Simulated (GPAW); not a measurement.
# TlBr (Pm-3m): dielectric function

Aim: the dielectric function of TlBr (Pm-3m), with and without local fields.

Program: GPAW 26.7.0. Level of theory: PBE and many-body steps on it, plane waves. Results are calculated unless marked as measured.

### 1. Set-up

It takes space group Pm-3m (No. 221, cubic). The conventional cell has a = 3.980 Å, b = 3.980 Å, c = 3.980 Å, α = 90.00°, β = 90.00°, γ = 90.00°. Nearest to Tl lie 8 Br at 3.45 Å. Nearest to Br lie 8 Tl at 3.45 Å. Farther neighbours and most contacts between anions are not listed.

Structure file:

```cif
data_structure
_symmetry_space_group_name_H-M 'P 1'
_symmetry_Int_Tables_number 1
_cell_length_a 3.9800
_cell_length_b 3.9800
_cell_length_c 3.9800
_cell_angle_alpha 90.000
_cell_angle_beta 90.000
_cell_angle_gamma 90.000
_cell_volume 63.04
loop_
_atom_site_label
_atom_site_type_symbol
_atom_site_fract_x
_atom_site_fract_y
_atom_site_fract_z
_atom_site_occupancy
Tl1 Tl 0.00000 0.00000 0.00000 1
Br2 Br 0.50000 0.50000 0.50000 1
```

The cell and positions come from the Crystallography Open Database and are kept as given unless a step says otherwise. Spin-orbit coupling is left out unless a step names it.

### 2. Empty states on the mesh, 8×8×8 mesh, 83 bands

This step: GPAW 26.7.0; DFT, PBE, plane waves, PAW.

The sums over transitions need many empty states on a uniform mesh; this step solves for them.

run.py reads:

```python
import json
import numpy as np
from gpaw.mpi import world
from gpaw import GPAW

calc = GPAW('gs.gpw').fixed_density(kpts={'size': (8, 8, 8), 'gamma': True},
    nbands=96,
    convergence={'bands': 83},
    txt='nscf.txt')
calc.write('full.gpw', mode='all')
res = {}
kpts = calc.get_ibz_k_points()
res['kpts'] = kpts
res['eigenvalues'] = [calc.get_eigenvalues(kpt=k) for k in range(len(kpts))]
res['n_electrons'] = calc.get_number_of_electrons()

if world.rank == 0:
    with open('result.json', 'w') as f:
        json.dump(res, f, default=lambda x: x.tolist())
```

On the command line:

```sh
$ mpirun -n 4 gpaw python run.py
```

Numbers of over 12 decimals in the logs are rounded to 6 here.

The log of the run:

```text
Diagonalizing LCAO Hamiltonian
Converting LCAO to pw mode
convergence criteria:
- Maximum integral of absolute [eigenst]ate change: 4e-08 eV^2 / valence electron
maximum number of iterations: 100

SCF iterations
|iter     |     time |      energy | eigst |  dens |
|iter:   1|  |             | +4.05 |       |
|iter:   2|  |             | +2.85 |       |
|iter:   3|  |             | +1.74 |       |
[...]
|iter:  13|  |             | -6.68 |       |
|iter:  14|  |             | -7.18 |       |
|iter:  15|  |             | -7.54c|       |
SCF steps: 15
  __  _  _
 | _ |_)|_||  |
 |__||  | ||/\| - 26.7.0

Input parameters:
  mode=PW(ecut=450.000000),
  convergence={'bands': 83},
  gpts=array([20, 20, 20]),
  kpts=MonkhorstPack(size=(8, 8, 8), gamma=True),
  maxiter=100,
  nbands=96,
  occupations=Occupations(name='fermi-dirac', width=0.001, fixmagmom=False),
  parallel={},
  xc=XC(name='PBE')
# Writing to full.gpw (mode='all')
  [... matrices ...]

timing:  # [seconds]
  Total: 0.067  # ━━━━━━━━━━━━━━━━━━━━━━━━━━━━━━━━━━━━━━━━━━━━━━━━━━━━━━━━━━━
```

Elapsed: 19 s, on 4 MPI ranks of Intel Xeon Platinum 8559C (Emerald Rapids), shared host; peak memory 0.75 GiB; 73 s of CPU time.

Numbers from this step:

- gap: 1.811 eV
- k of the valence top: 0.5, 0, 0
- k of the conduction bottom: 0.5, 0, 0
- least direct gap: 1.811 eV
- k points computed: 35
- lowest point of the top converged band, above the valence top: 53.5721 eV

On this mesh the gap is 1.811 eV.

### 3. RPA response

The response function is computed on a frequency grid, with local fields up to the given cutoff.

This step: linear response, RPA, on PBE, plane waves, PAW.

run.py reads:

```python
import json
import numpy as np
from gpaw.mpi import world
from gpaw.response.df import DielectricFunction

df = DielectricFunction('full.gpw',
    ecut=50,
    nbands=83,
    eta=0.2,
    frequencies={'type': 'nonlinear', 'domega0': 0.05, 'omega2': 10.0},
    intraband=False,
    txt='df.txt')
res = {'optical': {}, 'eels': []}
for d in 'x':
    y0, y = df.get_dielectric_function(direction=d, xc='RPA', filename=None)
    res['optical'][d] = [y0.real, y0.imag, y.real, y.imag]
res['w'] = df.get_frequencies()
for q_c in [[0.125, 0, 0], [0.25, 0, 0], [0.5, 0, 0], [0.75, 0, 0], [1.25, 0, 0]]:
    res['eels'].append(df.get_eels_spectrum(q_c=q_c, xc='RPA', filename=None))

if world.rank == 0:
    with open('result.json', 'w') as f:
        json.dump(res, f, default=lambda x: x.tolist())
```

On the command line:

```sh
$ mpirun -n 4 gpaw python run.py
```

The log of the run:

```text
Using integrator: PointIntegrator
NonLinearFrequencyDescriptor(from 0.000 to 74.777 eV, 366 points)
Nonperiodic BCs:  [False False False]
Using integrator: PointIntegrator
NonLinearFrequencyDescriptor(from 0.000 to 74.777 eV, 366 points)
Nonperiodic BCs:  [False False False]

Calculating chi0 body with:
    Ground state adapter containing:
    Number of spins: 1
    Number of kpoints: 512
    Number of irreducible kpoints: 35
    Number of completely occupied states: 10
    Number of partially occupied states: 10
    Occupied states memory: 1.220703125 M / cpu

    Linear response parametrization:
    q_c: [0.0, 0.0, 0.0]
    Number of frequency points: 366
    Planewave cutoff: 50.0
    Number of bands: 83
    Number of planewaves: 57
    Broadening (eta): 0.2
    comm.size: 4
    kncomm.size: 4
    blockcomm.size: 1

    Memory estimate of potentially large arrays:
        chi0_wGG: 18.144745 M / cpu
Integrating chi0 body.

Symmetries of q_c:
    Direct symmetries (Uq -> q): 48
    Indirect symmetries (TUq -> q): 0
In total 48 allowed symmetries.

  [... matrices ...]
35 groups of equivalent kpoints. 93.1640625% reduction.

Integral kind: spectral function

Calculating chi0 optical extensions with:
    Ground state adapter containing:
    Number of spins: 1
    Number of kpoints: 512
    Number of irreducible kpoints: 35
    Number of completely occupied states: 10
    Number of partially occupied states: 10
    Occupied states memory: 1.220703125 M / cpu

    Linear response parametrization:
    Number of frequency points: 366
    Planewave cutoff: 50.0
    Number of bands: 83
    Number of planewaves: 57
    Broadening (eta): 0.2
Integrating chi0 head and wings.

Symmetries of q_c:
    Direct symmetries (Uq -> q): 48
    Indirect symmetries (TUq -> q): 0
In total 48 allowed symmetries.

  [... matrices ...]
35 groups of equivalent kpoints. 93.1640625% reduction.

Integral kind: spectral function wings

Calculating chi0 body with:
    Ground state adapter containing:
    Number of spins: 1
    Number of kpoints: 512
    Number of irreducible kpoints: 35
    Number of completely occupied states: 10
    Number of partially occupied states: 10
    Occupied states memory: 1.220703125 M / cpu

    Linear response parametrization:
    q_c: [0.125, 0.0, 0.0]
    Number of frequency points: 366
    Planewave cutoff: 50.0
    Number of bands: 83
    Number of planewaves: 53
    Broadening (eta): 0.2
    comm.size: 4
    kncomm.size: 4
    blockcomm.size: 1

    Memory estimate of potentially large arrays:
        chi0_wGG: 15.687469 M / cpu
Integrating chi0 body.

Symmetries of q_c:
    Direct symmetries (Uq -> q): 8
    Indirect symmetries (TUq -> q): 0
In total 8 allowed symmetries.

  [... matrices ...]
120 groups of equivalent kpoints. 76.5625% reduction.

Integral kind: spectral function

[... 4 further calls ...]
```

Run time: 14 s. Hardware: 4 MPI ranks; peak memory 1.2 GiB.

This step gave:

| Property | Result |
| --- | --- |
| ε at zero frequency | 5.684 |
| the same without local fields | 6.535 |

The static value is 5.68.

RPA, broadening 0.2 eV. ε₂ against photon energy; read off at these points:

```csv
photon energy (eV),"xx, no local fields","xx, local fields"
0.0,0,0
1.0,0.139,0.121
2.0,0.691,0.623
3.0,3.36,2.96
4.0,6.49,5.28
4.8,11.6,9.54
5.0,9.75,8.29
6.0,5.26,4.47
7.0,3.99,3.44
8.0,1.97,1.34
8.4,2.93,1.91
9.0,2.92,2.06
10.0,2.24,1.79
11.0,1.27,1.06
12.0,1.50,1.04
13.0,1.44,0.962
14.0,1.37,1.22
15.0,1.16,1.02
16.0,1.14,0.997
17.0,0.585,0.647
18.0,0.483,0.409
19.0,0.491,0.424
20.0,0.308,0.376
21.0,0.302,0.451
22.0,0.301,0.364
23.0,0.308,0.380
24.0,0.318,0.437
25.0,0.309,0.358
26.0,0.245,0.282
27.0,0.255,0.276
28.0,0.195,0.219
29.0,0.247,0.237
30.0,0.236,0.292
31.0,0.238,0.243
32.0,0.248,0.244
33.0,0.174,0.200
34.0,0.143,0.171
35.0,0.186,0.185
36.0,0.134,0.167
37.0,0.157,0.157
38.0,0.148,0.142
39.0,0.148,0.186
```

The loss function, xx has structure finer than the step of the table below, so its rows give means over 1 eV, whole bins alone (the curve runs from 0 to 39.8 eV). Peaks (eV: height): 8.0: 0.737, 10.8: 0.961, 17.2: 1.85.

Optical limit, local fields. Table of loss function, xx by energy loss; means over each step:

energy loss (eV), loss function, xx and a bar:
```
        1       0.00 
        2       0.01 
        3       0.04 #
        4       0.06 #
        5       0.11 ##
        6       0.21 ####
        7       0.30 ######
        8       0.55 ###########
        9       0.48 ##########
       10       0.54 ###########
       11       0.82 #################
       12       0.83 #################
       13       0.69 ##############
       14       0.73 ###############
       15       0.82 #################
       16       0.85 #################
       17       1.47 ##############################
       18       1.31 ###########################
       19       0.99 ####################
       20       0.82 #################
       21       0.76 ################
       22       0.64 #############
       23       0.63 #############
       24       0.67 ##############
       25       0.69 ##############
       26       0.56 ###########
       27       0.49 ##########
       28       0.40 ########
       29       0.36 #######
       30       0.46 #########
       31       0.41 ########
       32       0.39 ########
       33       0.36 #######
       34       0.29 ######
       35       0.29 ######
       36       0.29 ######
       37       0.24 #####
       38       0.22 ####
       39       0.26 #####
```

The -Im 1/eps(q) has structure finer than the step of the table below, so its rows give means over 2 eV, whole bins alone (the curve runs from 0 to 39.8 eV). Peaks (eV: height): q = 0.197 1/A 8.2: 0.668, 12.0: 0.807, 17.2: 1.63; q = 0.395 1/A 8.6: 0.740, 17.2: 1.49; q = 0.789 1/A 9.0: 0.660, 17.6: 1.15, 22.0: 0.948; q = 1.184 1/A 8.8: 0.392, 17.2: 0.696, 22.6: 0.841, 30.0: 0.598; q = 1.973 1/A 17.2: 0.281, 30.8: 0.547, 39.2: 0.369.

RPA, local fields; q along the first reciprocal vector. -Im 1/eps(q) against energy loss; means over each step:

```csv
energy loss (eV),q = 0.197 1/A,q = 0.395 1/A,q = 0.789 1/A,q = 1.184 1/A,q = 1.973 1/A
2,0.0129,0.00894,0.00476,0.00462,0.00157
4,0.0673,0.0607,0.0472,0.0374,0.0175
6,0.199,0.196,0.185,0.132,0.0568
8,0.503,0.514,0.416,0.309,0.0802
10,0.567,0.497,0.404,0.231,0.0557
12,0.736,0.601,0.355,0.271,0.112
14,0.677,0.652,0.494,0.378,0.152
16,0.904,0.886,0.662,0.471,0.229
18,1.10,1.08,0.954,0.610,0.229
20,0.694,0.694,0.706,0.587,0.233
22,0.608,0.682,0.871,0.751,0.328
24,0.639,0.673,0.741,0.784,0.376
26,0.560,0.568,0.591,0.651,0.361
28,0.412,0.421,0.466,0.514,0.367
30,0.423,0.399,0.403,0.531,0.484
32,0.409,0.410,0.410,0.420,0.471
34,0.323,0.323,0.323,0.332,0.403
36,0.310,0.305,0.307,0.322,0.371
38,0.291,0.286,0.268,0.262,0.323
```

### 4. ALDA response

This step: linear response, ALDA, on PBE, plane waves, PAW.

Changes to run.py since step 3:

```diff
@@ -14,7 +14,7 @@
 for d in 'x':
-    y0, y = df.get_dielectric_function(direction=d, xc='RPA', filename=None)
+    y0, y = df.get_dielectric_function(direction=d, xc='ALDA', filename=None)
     res['optical'][d] = [y0.real, y0.imag, y.real, y.imag]
 res['w'] = df.get_frequencies()
-for q_c in [[0.125, 0, 0], [0.25, 0, 0], [0.5, 0, 0], [0.75, 0, 0], [1.25, 0, 0]]:
-    res['eels'].append(df.get_eels_spectrum(q_c=q_c, xc='RPA', filename=None))
+for q_c in [[0.5, 0, 0]]:
+    res['eels'].append(df.get_eels_spectrum(q_c=q_c, xc='ALDA', filename=None))
```

On the command line:

```sh
$ mpirun -n 4 gpaw python run.py
```

The log of the run:

```text
Using integrator: PointIntegrator
NonLinearFrequencyDescriptor(from 0.000 to 74.777 eV, 366 points)
Nonperiodic BCs:  [False False False]
Using integrator: PointIntegrator
NonLinearFrequencyDescriptor(from 0.000 to 74.777 eV, 366 points)
Nonperiodic BCs:  [False False False]

Calculating chi0 body with:
    Ground state adapter containing:
    Number of spins: 1
    Number of kpoints: 512
    Number of irreducible kpoints: 35
    Number of completely occupied states: 10
    Number of partially occupied states: 10
    Occupied states memory: 1.220703125 M / cpu

    Linear response parametrization:
    q_c: [0.0, 0.0, 0.0]
    Number of frequency points: 366
    Planewave cutoff: 50.0
    Number of bands: 83
    Number of planewaves: 57
    Broadening (eta): 0.2
    comm.size: 4
    kncomm.size: 4
    blockcomm.size: 1

    Memory estimate of potentially large arrays:
        chi0_wGG: 18.144745 M / cpu
Integrating chi0 body.

Symmetries of q_c:
    Direct symmetries (Uq -> q): 48
    Indirect symmetries (TUq -> q): 0
In total 48 allowed symmetries.

  [... matrices ...]
35 groups of equivalent kpoints. 93.1640625% reduction.

Integral kind: spectral function

Calculating chi0 optical extensions with:
    Ground state adapter containing:
    Number of spins: 1
    Number of kpoints: 512
    Number of irreducible kpoints: 35
    Number of completely occupied states: 10
    Number of partially occupied states: 10
    Occupied states memory: 1.220703125 M / cpu

    Linear response parametrization:
    Number of frequency points: 366
    Planewave cutoff: 50.0
    Number of bands: 83
    Number of planewaves: 57
    Broadening (eta): 0.2
Integrating chi0 head and wings.

Symmetries of q_c:
    Direct symmetries (Uq -> q): 48
    Indirect symmetries (TUq -> q): 0
[...]
(0,0)   1.00000000  0.99999998  yes
      (1,-1)  0.00000000  0.00000000  yes
      (1,0)   0.00000000  0.00000000  yes
[...]
In total: 1.000000 of the surface norm square is covered on average
      In total: 1.000000 of the surface norm square could be covered on average

    RSHE of atom 1
      (l,m)   max weight  avg weight  included
[...]
In total: 1.000000 of the surface norm square is covered on average
      In total: 1.000000 of the surface norm square could be covered on average

  [... matrices ...]

Calculating chi0 body with:
    Ground state adapter containing:
    Number of spins: 1
    Number of kpoints: 512
    Number of irreducible kpoints: 35
    Number of completely occupied states: 10
    Number of partially occupied states: 10
    Occupied states memory: 1.220703125 M / cpu

    Linear response parametrization:
    q_c: [0.5, 0.0, 0.0]
    Number of frequency points: 366
    Planewave cutoff: 50.0
    Number of bands: 83
    Number of planewaves: 60
    Broadening (eta): 0.2
    comm.size: 4
    kncomm.size: 4
    blockcomm.size: 1

    Memory estimate of potentially large arrays:
        chi0_wGG: 20.10498046875 M / cpu
Integrating chi0 body.

Symmetries of q_c:
    Direct symmetries (Uq -> q): 16
    Indirect symmetries (TUq -> q): 0
In total 16 allowed symmetries.

  [... matrices ...]
75 groups of equivalent kpoints. 85.3515625% reduction.

Integral kind: spectral function

Calculating ALDA kernel
Calculating f(G)
    Calculating PAW corrections

    RSHE of atom 0
      (l,m)   max weight  avg weight  included
[...]
[... further lines of this kind ...]
      In total: 1.000000 of the surface norm square is covered on average
      In total: 1.000000 of the surface norm square could be covered on average

    RSHE of atom 1
      (l,m)   max weight  avg weight  included
[...]
(4,-2)  0.00000000  0.00000000  yes
      (4,-1)  0.00000000  0.00000000  yes
      In total: 1.000000 of the surface norm square is covered on average
      In total: 1.000000 of the surface norm square could be covered on average
```

Run time: 7.8 s. Hardware: 4 MPI ranks; peak memory 1.2 GiB; 30 s of CPU time.

Numbers from this step:

```
ε at zero frequency           : 5.930
the same without local fields : 6.535
```

The static value is 5.93.

### 5. RPA response, local-field cutoff (8×8×8 mesh, 83 bands, screening to 100 eV, broadening 0.2 eV)

This step: linear response, RPA, on PBE, plane waves, PAW.

Changes to run.py since step 4:

```diff
@@ -6,3 +6,3 @@
 df = DielectricFunction('full.gpw',
-    ecut=50,
+    ecut=100,
     nbands=83,
@@ -14,3 +14,3 @@
 for d in 'x':
-    y0, y = df.get_dielectric_function(direction=d, xc='ALDA', filename=None)
+    y0, y = df.get_dielectric_function(direction=d, xc='RPA', filename=None)
     res['optical'][d] = [y0.real, y0.imag, y.real, y.imag]
@@ -18,3 +18,3 @@
 for q_c in [[0.5, 0, 0]]:
-    res['eels'].append(df.get_eels_spectrum(q_c=q_c, xc='ALDA', filename=None))
+    res['eels'].append(df.get_eels_spectrum(q_c=q_c, xc='RPA', filename=None))
```

On the command line:

```sh
$ mpirun -n 4 gpaw python run.py
```

The log of the run:

```text
Using integrator: PointIntegrator
NonLinearFrequencyDescriptor(from 0.000 to 74.777 eV, 366 points)
Nonperiodic BCs:  [False False False]
Using integrator: PointIntegrator
NonLinearFrequencyDescriptor(from 0.000 to 74.777 eV, 366 points)
Nonperiodic BCs:  [False False False]

Calculating chi0 body with:
    Ground state adapter containing:
    Number of spins: 1
    Number of kpoints: 512
    Number of irreducible kpoints: 35
    Number of completely occupied states: 10
    Number of partially occupied states: 10
    Occupied states memory: 1.220703125 M / cpu

    Linear response parametrization:
    q_c: [0.0, 0.0, 0.0]
    Number of frequency points: 366
    Planewave cutoff: 100.0
    Number of bands: 83
    Number of planewaves: 147
    Broadening (eta): 0.2
    comm.size: 4
    kncomm.size: 4
    blockcomm.size: 1

    Memory estimate of potentially large arrays:
        chi0_wGG: 120.680145 M / cpu
Integrating chi0 body.

Symmetries of q_c:
    Direct symmetries (Uq -> q): 48
    Indirect symmetries (TUq -> q): 0
In total 48 allowed symmetries.

  [... matrices ...]
35 groups of equivalent kpoints. 93.1640625% reduction.

Integral kind: spectral function

Calculating chi0 optical extensions with:
    Ground state adapter containing:
    Number of spins: 1
    Number of kpoints: 512
    Number of irreducible kpoints: 35
    Number of completely occupied states: 10
    Number of partially occupied states: 10
    Occupied states memory: 1.220703125 M / cpu

    Linear response parametrization:
    Number of frequency points: 366
    Planewave cutoff: 100.0
    Number of bands: 83
    Number of planewaves: 147
    Broadening (eta): 0.2
Integrating chi0 head and wings.

Symmetries of q_c:
    Direct symmetries (Uq -> q): 48
    Indirect symmetries (TUq -> q): 0
In total 48 allowed symmetries.

  [... matrices ...]
35 groups of equivalent kpoints. 93.1640625% reduction.

Integral kind: spectral function wings

Calculating chi0 body with:
    Ground state adapter containing:
    Number of spins: 1
    Number of kpoints: 512
    Number of irreducible kpoints: 35
    Number of completely occupied states: 10
    Number of partially occupied states: 10
    Occupied states memory: 1.220703125 M / cpu

    Linear response parametrization:
    q_c: [0.5, 0.0, 0.0]
    Number of frequency points: 366
    Planewave cutoff: 100.0
    Number of bands: 83
    Number of planewaves: 150
    Broadening (eta): 0.2
    comm.size: 4
    kncomm.size: 4
    blockcomm.size: 1

    Memory estimate of potentially large arrays:
        chi0_wGG: 125.656128 M / cpu
Integrating chi0 body.

Symmetries of q_c:
    Direct symmetries (Uq -> q): 16
    Indirect symmetries (TUq -> q): 0
In total 16 allowed symmetries.

  [... matrices ...]
75 groups of equivalent kpoints. 85.3515625% reduction.

Integral kind: spectral function
```

The job ended after 9.5 s (4 MPI ranks; peak memory 2.1 GiB).

Numbers from this step:

* ε at zero frequency: 5.652
* the same without local fields: 6.535

The static value is 5.65.

(Part 1 of 2 ends here.)

[Paths, hosts, dates, memory and timing lines, banners, echoed tables and standing remarks are left out of the program output.]

[Logs are printed without paths, hosts, clocks, repeated set-up lines and the standing remarks that a program may print on its own settings, such as how far it seeks lower states.]

[Runs of the session that timed out or met a known fault of the program may be left out.]

[Hosts, paths, dates, database ids (printed as entryN), source tags and the programs' standing remarks are cut or masked in the printed files.]
